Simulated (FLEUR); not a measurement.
**FeCo (Wairauite): magnetism against the volume**

Aim: follow the moments and order energies of FeCo (Wairauite) as the volume changes.

Method: PBE; all-electron FLAPW, Dirac cores, scalar-relativistic bands, in FLEUR MaX-R8.1.

Most raw output is cut from this account.

## (1) The starting structure

Symmetry: Pm-3m, No. 221, cubic system. Conventional cell: a = 2.857 Å, b = 2.857 Å, c = 2.857 Å, α = 90.00°, β = 90.00°, γ = 90.00°. Nearest to Fe lie 8 Co at 2.47 Å. Nearest to Co lie 8 Fe at 2.47 Å. Farther neighbours are not listed.

## (2) Factor 1, start ferro ++

The scan starts at the cell as given.

All lengths change alike; the factor is that of the volume. Atoms keep their fractional places. Spheres, Kmax and the mesh are the same at all points, the spheres being those of the tightest cell. inpgen writes inp.xml from crystal.txt; cutoffs, mixing, functional, smearing and local orbitals are then set in the file. The k list default-1 (kpts.xml, not shown) is a Γ-centred 10×10×10 mesh; where the ranks do not divide the number of points, some are split in two of half the weight.

Contents of inp.xml:

```
<?xml version="1.0" encoding="UTF-8" standalone="no"?>
<fleurInput fleurInputVersion="0.39">
   <comment>
      FeCo
   </comment>
   <calculationSetup>
      <cutoffs Kmax="3.76" Gmax="11.3" GmaxXC="11.3" numbands="0"/>
      <scfLoop itmax="110" minDistance="0.00002" maxIterBroyd="15" imix="Anderson" alpha="0.05" precondParam="0.0" spinf="2.0" sdNocoIR="T"/>
      <coreElectrons ctail="T" frcor="F" kcrel="0" coretail_lmax="0"/>
      <xcFunctional name="pbe" relativisticCorrections="F"/>
      <magnetism jspins="2"/>
      <soc l_soc="F" theta="0.0" phi="0.0" spav="F"/>
      <expertModes spex="0" secvar="F"/>
      <geometryOptimization l_f="F" forcealpha="1.0" forcemix="BFGS" epsdisp="0.00001" epsforce="0.00001"/>
      <ldaU l_linMix="F" mixParam="0.05" spinf="1.0"/>
   </calculationSetup>
   <cell>
      <bzIntegration valenceElectrons="33.0" mode="hist" fermiSmearingEnergy="0.00183747">
         <kPointListSelection listName="default-1"/>
         <xi:include xmlns:xi="http://www.w3.org/2001/XInclude" href="kpts.xml"> </xi:include>
      </bzIntegration>
      <xi:include xmlns:xi="http://www.w3.org/2001/XInclude" href="sym.xml"> </xi:include>
      <bulkLattice scale="1.0">
         <bravaisMatrix>
            <row-1>    5.3989475379821998     0.0000000000000000     0.0000000000000000</row-1>
            <row-2>    0.0000000000000000     5.3989475379821998     0.0000000000000000</row-2>
            <row-3>    0.0000000000000000     0.0000000000000000     5.3989475379821998</row-3>
         </bravaisMatrix>
      </bulkLattice>
   </cell>
   <atomSpecies>
      <species name="Iron (Fe) 2.801" element="Fe" atomicNumber="26">
         <mtSphere radius="2.18" gridPoints="721" logIncrement="0.017"/>
         <atomicCutoffs lmax="8" lnonsphr="6"/>
         <electronConfig flipSpins="F">
            <coreConfig>(1s1/2) (2s1/2) (2p1/2) (2p3/2)</coreConfig>
            <valenceConfig>(3s1/2) (3p1/2) (3p3/2) (4s1/2) (3d3/2) (3d5/2)</valenceConfig>
            <stateOccupation state="(3d3/2)" spinUp="1.4005" spinDown="0.9995"/>
            <stateOccupation state="(3d5/2)" spinUp="3.0" spinDown="0.6"/>
         </electronConfig>
         <energyParameters s="4" p="4" d="3" f="4"/>
         <lo type="SCLO" l="0" n="3" eDeriv="0"/>
         <lo type="SCLO" l="1" n="3" eDeriv="0"/>
      </species>
      <species name="Cobalt (Co2.000" element="Co" atomicNumber="27">
         <mtSphere radius="2.18" gridPoints="721" logIncrement="0.017"/>
         <atomicCutoffs lmax="8" lnonsphr="6"/>
         <electronConfig flipSpins="F">
            <coreConfig>(1s1/2) (2s1/2) (2p1/2) (2p3/2)</coreConfig>
            <valenceConfig>(3s1/2) (3p1/2) (3p3/2) (4s1/2) (3d3/2) (3d5/2)</valenceConfig>
            <stateOccupation state="(3d3/2)" spinUp="1.5" spinDown="1.3"/>
            <stateOccupation state="(3d5/2)" spinUp="3.0" spinDown="1.2"/>
         </electronConfig>
         <energyParameters s="4" p="4" d="3" f="4"/>
         <lo type="SCLO" l="0" n="3" eDeriv="0"/>
         <lo type="SCLO" l="1" n="3" eDeriv="0"/>
      </species>
   </atomSpecies>
   <atomGroups>
      <atomGroup species="Iron (Fe) 2.801">
         <relPos label="                   1">1.000/2.000 1.000/2.000 1.000/2.000</relPos>
         <force calculate="T" relaxXYZ="TTT"/>
      </atomGroup>
      <atomGroup species="Cobalt (Co2.000">
         <relPos label="                   2">.0000000000 .0000000000 .0000000000</relPos>
         <force calculate="T" relaxXYZ="TTT"/>
      </atomGroup>
   </atomGroups>
   <output dos="F" band="F" slice="F">
      <bandDOS minEnergy="-.5*Htr" maxEnergy="0.5*Htr" sigma="0.015" storeEVData="T"/>
      <plotting iplot="0" polar="F">
         <plot TwoD="T" vec1="  1.0  0.0  0.0" vec2="  0.0  1.0  0.0" vec3="  0.0  0.0  1.0" zero="  0.0  0.0  0.0" file="plot"/>
      </plotting>
      <moessbauerParams electricFieldGradient="F" isomerShift="F" coreHyperfine="F" valenceHyperfine="F"/>
   </output>
</fleurInput>
```

Contents of crystal.txt:

```
FeCo
&input film=F cartesian=F /
2.85700000000  0.00000000000  0.00000000000
0.00000000000  2.85700000000  0.00000000000
0.00000000000  0.00000000000  2.85700000000
1.8897261246
1.0 1.0 1.0

2
26 0.50000000000  0.50000000000  0.50000000000 : 2.801
27 0.00000000000  0.00000000000  0.00000000000 : 2.000

&kpt div1=10 div2=10 div3=10 gamma=T /
```

Started as:

```bash
OMP_NUM_THREADS=1 inpgen -f crystal.txt > inpgen.log  # inp.xml is then edited as shown
OMP_NUM_THREADS=1 mpirun -n 4 fleur_MPI > fleur.log
```

The job ended after 9.2 s (4 MPI ranks of Arm Neoverse V2, shared host; peak memory 0.2 GiB; 36 s of CPU time).

Read from the output:

```yaml
free_energy: -72553.2544 eV
program_s_band_gap_on_this_mesh_in_a_metal_only_a_level_spacing: 0.001200 eV
magnetization: 4.560 μB
final_state: ferromagnetic
largest_moment: 2.846 μB
```

After 21 cycles the largest moment stands at 2.85 μB.

## (3) Factor 1, start antiferro q=(0,1/2,1/2) +-+-

The k list default-1 (kpts.xml, not shown) is a Γ-centred 10×5×10 mesh.

Changes to inp.xml since step 2:

```diff
@@ -17,3 +17,3 @@
    <cell>
-      <bzIntegration valenceElectrons="33.0" mode="hist" fermiSmearingEnergy="0.00183747">
+      <bzIntegration valenceElectrons="66.0" mode="hist" fermiSmearingEnergy="0.00183747">
          <kPointListSelection listName="default-1"/>
@@ -25,4 +25,4 @@
             <row-1>    5.3989475379821998     0.0000000000000000     0.0000000000000000</row-1>
-            <row-2>    0.0000000000000000     5.3989475379821998     0.0000000000000000</row-2>
-            <row-3>    0.0000000000000000     0.0000000000000000     5.3989475379821998</row-3>
+            <row-2>    0.0000000000000000    10.7978950759643997     0.0000000000000000</row-2>
+            <row-3>    0.0000000000000000     5.3989475379821998     5.3989475379821998</row-3>
          </bravaisMatrix>
@@ -39,2 +39,15 @@
             <stateOccupation state="(3d5/2)" spinUp="3.0" spinDown="0.6"/>
+         </electronConfig>
+         <energyParameters s="4" p="4" d="3" f="4"/>
+         <lo type="SCLO" l="0" n="3" eDeriv="0"/>
+         <lo type="SCLO" l="1" n="3" eDeriv="0"/>
+      </species>
+      <species name="Iron (Fe) -2.801" element="Fe" atomicNumber="26">
+         <mtSphere radius="2.18" gridPoints="721" logIncrement="0.017"/>
+         <atomicCutoffs lmax="8" lnonsphr="6"/>
+         <electronConfig flipSpins="F">
+            <coreConfig>(1s1/2) (2s1/2) (2p1/2) (2p3/2)</coreConfig>
+            <valenceConfig>(3s1/2) (3p1/2) (3p3/2) (4s1/2) (3d3/2) (3d5/2)</valenceConfig>
+            <stateOccupation state="(3d3/2)" spinUp="0.9995" spinDown="1.4005"/>
+            <stateOccupation state="(3d5/2)" spinUp="0.6" spinDown="3.0"/>
          </electronConfig>
@@ -57,2 +70,15 @@
       </species>
+      <species name="Cobalt (Co-2.000" element="Co" atomicNumber="27">
+         <mtSphere radius="2.18" gridPoints="721" logIncrement="0.017"/>
+         <atomicCutoffs lmax="8" lnonsphr="6"/>
+         <electronConfig flipSpins="F">
+            <coreConfig>(1s1/2) (2s1/2) (2p1/2) (2p3/2)</coreConfig>
+            <valenceConfig>(3s1/2) (3p1/2) (3p3/2) (4s1/2) (3d3/2) (3d5/2)</valenceConfig>
+            <stateOccupation state="(3d3/2)" spinUp="1.3" spinDown="1.5"/>
+            <stateOccupation state="(3d5/2)" spinUp="1.2" spinDown="3.0"/>
+         </electronConfig>
+         <energyParameters s="4" p="4" d="3" f="4"/>
+         <lo type="SCLO" l="0" n="3" eDeriv="0"/>
+         <lo type="SCLO" l="1" n="3" eDeriv="0"/>
+      </species>
    </atomSpecies>
@@ -60,3 +86,7 @@
       <atomGroup species="Iron (Fe) 2.801">
-         <relPos label="                   1">1.000/2.000 1.000/2.000 1.000/2.000</relPos>
+         <relPos label="                   1">1.000/2.000 .0000000000 1.000/2.000</relPos>
+         <force calculate="T" relaxXYZ="TTT"/>
+      </atomGroup>
+      <atomGroup species="Iron (Fe) -2.801">
+         <relPos label="                   2">1.000/2.000 1.000/2.000 1.000/2.000</relPos>
          <force calculate="T" relaxXYZ="TTT"/>
@@ -64,3 +94,7 @@
       <atomGroup species="Cobalt (Co2.000">
-         <relPos label="                   2">.0000000000 .0000000000 .0000000000</relPos>
+         <relPos label="                   3">.0000000000 .0000000000 .0000000000</relPos>
+         <force calculate="T" relaxXYZ="TTT"/>
+      </atomGroup>
+      <atomGroup species="Cobalt (Co-2.000">
+         <relPos label="                   4">.0000000000 1.000/2.000 .0000000000</relPos>
          <force calculate="T" relaxXYZ="TTT"/>
```

Contents of crystal.txt:

```
FeCo
&input film=F cartesian=F /
2.85700000000  0.00000000000  0.00000000000
0.00000000000  5.71400000000  0.00000000000
0.00000000000  2.85700000000  2.85700000000
1.8897261246
1.0 1.0 1.0

4
26 0.50000000000  0.00000000000  0.50000000000 : 2.801
26 0.50000000000  0.50000000000  0.50000000000 : -2.801
27 0.00000000000  0.00000000000  0.00000000000 : 2.000
27 0.00000000000  0.50000000000  0.00000000000 : -2.000

&kpt div1=10 div2=5 div3=10 gamma=T /
```

Run time: 3 min. Hardware: 4 MPI ranks; peak memory 0.37 GiB.

Spin moment in the muffin-tin sphere by atom:

```csv
atom,spin moment in the muffin-tin sphere (μB)
Fe1,2.74
Fe2,-2.74
Co3,0.76
Co4,-0.76
```

Numbers from this step:

| Quantity | Value |
| --- | --- |
| free energy | -145105.3468 eV |
| program's band gap on this mesh (in a metal only a level spacing) | 1.44e-8 eV |
| magnetization | 0 μB |
| final state | antiferromagnetic |

After 43 cycles the largest moment stands at 2.74 μB.

## (4) Factor 1, start no spin polarisation

The k list default-1 (kpts.xml, not shown) is a Γ-centred 10×10×10 mesh.

Contents of inp.xml:

```
<?xml version="1.0" encoding="UTF-8" standalone="no"?>
<fleurInput fleurInputVersion="0.39">
   <comment>
      FeCo
   </comment>
   <calculationSetup>
      <cutoffs Kmax="3.76" Gmax="11.3" GmaxXC="11.3" numbands="0"/>
      <scfLoop itmax="110" minDistance="0.00002" maxIterBroyd="15" imix="Anderson" alpha="0.05" precondParam="0.0" spinf="2.0" sdNocoIR="T"/>
      <coreElectrons ctail="T" frcor="F" kcrel="0" coretail_lmax="0"/>
      <xcFunctional name="pbe" relativisticCorrections="F"/>
      <magnetism jspins="1"/>
      <soc l_soc="F" theta="0.0" phi="0.0" spav="F"/>
      <expertModes spex="0" secvar="F"/>
      <geometryOptimization l_f="F" forcealpha="1.0" forcemix="BFGS" epsdisp="0.00001" epsforce="0.00001"/>
      <ldaU l_linMix="F" mixParam="0.05" spinf="1.0"/>
   </calculationSetup>
   <cell>
      <bzIntegration valenceElectrons="33.0" mode="hist" fermiSmearingEnergy="0.00183747">
         <kPointListSelection listName="default-1"/>
         <xi:include xmlns:xi="http://www.w3.org/2001/XInclude" href="kpts.xml"> </xi:include>
      </bzIntegration>
      <xi:include xmlns:xi="http://www.w3.org/2001/XInclude" href="sym.xml"> </xi:include>
      <bulkLattice scale="1.0">
         <bravaisMatrix>
            <row-1>    5.3989475379821998     0.0000000000000000     0.0000000000000000</row-1>
            <row-2>    0.0000000000000000     5.3989475379821998     0.0000000000000000</row-2>
            <row-3>    0.0000000000000000     0.0000000000000000     5.3989475379821998</row-3>
         </bravaisMatrix>
      </bulkLattice>
   </cell>
   <atomSpecies>
      <species name="Iron (Fe)" element="Fe" atomicNumber="26">
         <mtSphere radius="2.18" gridPoints="721" logIncrement="0.017"/>
         <atomicCutoffs lmax="8" lnonsphr="6"/>
         <electronConfig flipSpins="F">
            <coreConfig>(1s1/2) (2s1/2) (2p1/2) (2p3/2)</coreConfig>
            <valenceConfig>(3s1/2) (3p1/2) (3p3/2) (4s1/2) (3d3/2) (3d5/2)</valenceConfig>
            <stateOccupation state="(3d3/2)" spinUp="1.200000" spinDown="1.200000"/>
            <stateOccupation state="(3d5/2)" spinUp="1.800000" spinDown="1.800000"/>
         </electronConfig>
         <energyParameters s="4" p="4" d="3" f="4"/>
         <lo type="SCLO" l="0" n="3" eDeriv="0"/>
         <lo type="SCLO" l="1" n="3" eDeriv="0"/>
      </species>
      <species name="Cobalt (Co)" element="Co" atomicNumber="27">
         <mtSphere radius="2.18" gridPoints="721" logIncrement="0.017"/>
         <atomicCutoffs lmax="8" lnonsphr="6"/>
         <electronConfig flipSpins="F">
            <coreConfig>(1s1/2) (2s1/2) (2p1/2) (2p3/2)</coreConfig>
            <valenceConfig>(3s1/2) (3p1/2) (3p3/2) (4s1/2) (3d3/2) (3d5/2)</valenceConfig>
            <stateOccupation state="(3d3/2)" spinUp="1.400000" spinDown="1.400000"/>
            <stateOccupation state="(3d5/2)" spinUp="2.100000" spinDown="2.100000"/>
         </electronConfig>
         <energyParameters s="4" p="4" d="3" f="4"/>
         <lo type="SCLO" l="0" n="3" eDeriv="0"/>
         <lo type="SCLO" l="1" n="3" eDeriv="0"/>
      </species>
   </atomSpecies>
   <atomGroups>
      <atomGroup species="Iron (Fe)">
         <relPos label="                   1">1.000/2.000 1.000/2.000 1.000/2.000</relPos>
         <force calculate="T" relaxXYZ="TTT"/>
      </atomGroup>
      <atomGroup species="Cobalt (Co)">
         <relPos label="                   2">.0000000000 .0000000000 .0000000000</relPos>
         <force calculate="T" relaxXYZ="TTT"/>
      </atomGroup>
   </atomGroups>
   <output dos="F" band="F" slice="F">
      <bandDOS minEnergy="-.5*Htr" maxEnergy="0.5*Htr" sigma="0.015" storeEVData="T"/>
      <plotting iplot="0" polar="F">
         <plot TwoD="T" vec1="  1.0  0.0  0.0" vec2="  0.0  1.0  0.0" vec3="  0.0  0.0  1.0" zero="  0.0  0.0  0.0" file="plot"/>
      </plotting>
      <moessbauerParams electricFieldGradient="F" isomerShift="F" coreHyperfine="F" valenceHyperfine="F"/>
   </output>
</fleurInput>
```

Contents of crystal.txt:

```
FeCo
&input film=F cartesian=F /
2.85700000000  0.00000000000  0.00000000000
0.00000000000  2.85700000000  0.00000000000
0.00000000000  0.00000000000  2.85700000000
1.8897261246
1.0 1.0 1.0

2
26 0.50000000000  0.50000000000  0.50000000000
27 0.00000000000  0.00000000000  0.00000000000

&kpt div1=10 div2=10 div3=10 gamma=T /
```

Elapsed: 4.5 s, on 4 MPI ranks; peak memory 0.18 GiB; 18 s of CPU time.

This step gave:

```yaml
free_energy: -72552.0311 eV
program_s_band_gap_on_this_mesh_in_a_metal_only_a_level_spacing: 0.009401 eV
final_state: non-magnetic (no spin polarisation)
```

## (5) Factor 1.12, start ferro ++

The farthest finished point is shown in full.

Changes to inp.xml since step 4:

```diff
@@ -10,3 +10,3 @@
       <xcFunctional name="pbe" relativisticCorrections="F"/>
-      <magnetism jspins="1"/>
+      <magnetism jspins="2"/>
       <soc l_soc="F" theta="0.0" phi="0.0" spav="F"/>
@@ -24,5 +24,5 @@
          <bravaisMatrix>
-            <row-1>    5.3989475379821998     0.0000000000000000     0.0000000000000000</row-1>
-            <row-2>    0.0000000000000000     5.3989475379821998     0.0000000000000000</row-2>
-            <row-3>    0.0000000000000000     0.0000000000000000     5.3989475379821998</row-3>
+            <row-1>    5.6068006494395286     0.0000000000000000     0.0000000000000000</row-1>
+            <row-2>    0.0000000000000000     5.6068006494395286     0.0000000000000000</row-2>
+            <row-3>    0.0000000000000000     0.0000000000000000     5.6068006494395286</row-3>
          </bravaisMatrix>
@@ -31,3 +31,3 @@
    <atomSpecies>
-      <species name="Iron (Fe)" element="Fe" atomicNumber="26">
+      <species name="Iron (Fe) 2.801" element="Fe" atomicNumber="26">
          <mtSphere radius="2.18" gridPoints="721" logIncrement="0.017"/>
@@ -37,4 +37,4 @@
             <valenceConfig>(3s1/2) (3p1/2) (3p3/2) (4s1/2) (3d3/2) (3d5/2)</valenceConfig>
-            <stateOccupation state="(3d3/2)" spinUp="1.200000" spinDown="1.200000"/>
-            <stateOccupation state="(3d5/2)" spinUp="1.800000" spinDown="1.800000"/>
+            <stateOccupation state="(3d3/2)" spinUp="1.4005" spinDown="0.9995"/>
+            <stateOccupation state="(3d5/2)" spinUp="3.0" spinDown="0.6"/>
          </electronConfig>
@@ -44,3 +44,3 @@
       </species>
-      <species name="Cobalt (Co)" element="Co" atomicNumber="27">
+      <species name="Cobalt (Co2.000" element="Co" atomicNumber="27">
          <mtSphere radius="2.18" gridPoints="721" logIncrement="0.017"/>
@@ -50,4 +50,4 @@
             <valenceConfig>(3s1/2) (3p1/2) (3p3/2) (4s1/2) (3d3/2) (3d5/2)</valenceConfig>
-            <stateOccupation state="(3d3/2)" spinUp="1.400000" spinDown="1.400000"/>
-            <stateOccupation state="(3d5/2)" spinUp="2.100000" spinDown="2.100000"/>
+            <stateOccupation state="(3d3/2)" spinUp="1.5" spinDown="1.3"/>
+            <stateOccupation state="(3d5/2)" spinUp="3.0" spinDown="1.2"/>
          </electronConfig>
@@ -59,3 +59,3 @@
    <atomGroups>
-      <atomGroup species="Iron (Fe)">
+      <atomGroup species="Iron (Fe) 2.801">
          <relPos label="                   1">1.000/2.000 1.000/2.000 1.000/2.000</relPos>
@@ -63,3 +63,3 @@
       </atomGroup>
-      <atomGroup species="Cobalt (Co)">
+      <atomGroup species="Cobalt (Co2.000">
          <relPos label="                   2">.0000000000 .0000000000 .0000000000</relPos>
```

Contents of crystal.txt:

```
FeCo
&input film=F cartesian=F /
2.96699112980  0.00000000000  0.00000000000
0.00000000000  2.96699112980  0.00000000000
0.00000000000  0.00000000000  2.96699112980
1.8897261246
1.0 1.0 1.0

2
26 0.50000000000  0.50000000000  0.50000000000 : 2.801
27 0.00000000000  0.00000000000  0.00000000000 : 2.000

&kpt div1=10 div2=10 div3=10 gamma=T /
```

Elapsed: 10 s, on 4 MPI ranks; peak memory 0.2 GiB; 40 s of CPU time.

Spin moment in the muffin-tin sphere by atom:

```
atom  spin moment in the muffin-tin sphere (μB)
 Fe1                                       2.97
 Co2                                       1.89
```

This step gave:

```yaml
free_energy: -72553.0649 eV
program_s_band_gap_on_this_mesh_in_a_metal_only_a_level_spacing: 0.005779 eV
magnetization: 4.716 μB
final_state: ferromagnetic
```

After 20 cycles the largest moment stands at 2.97 μB.

(Continued in part 2 of 2.)

[Logs and program files are shortened in this print: banners, set-up blocks, solver, clock and traceback lines can be left out without a mark of their own.]

[Logs are printed without paths, hosts, clocks, repeated set-up lines and the standing remarks that a program may print on its own settings, such as how far it seeks lower states.]

[Hosts, paths, dates, database ids (printed as entryN), source tags and the programs' standing remarks are cut or masked in the printed files.]

[Where a cell is said to come from a database of computed structures, the database is the Materials Project.]
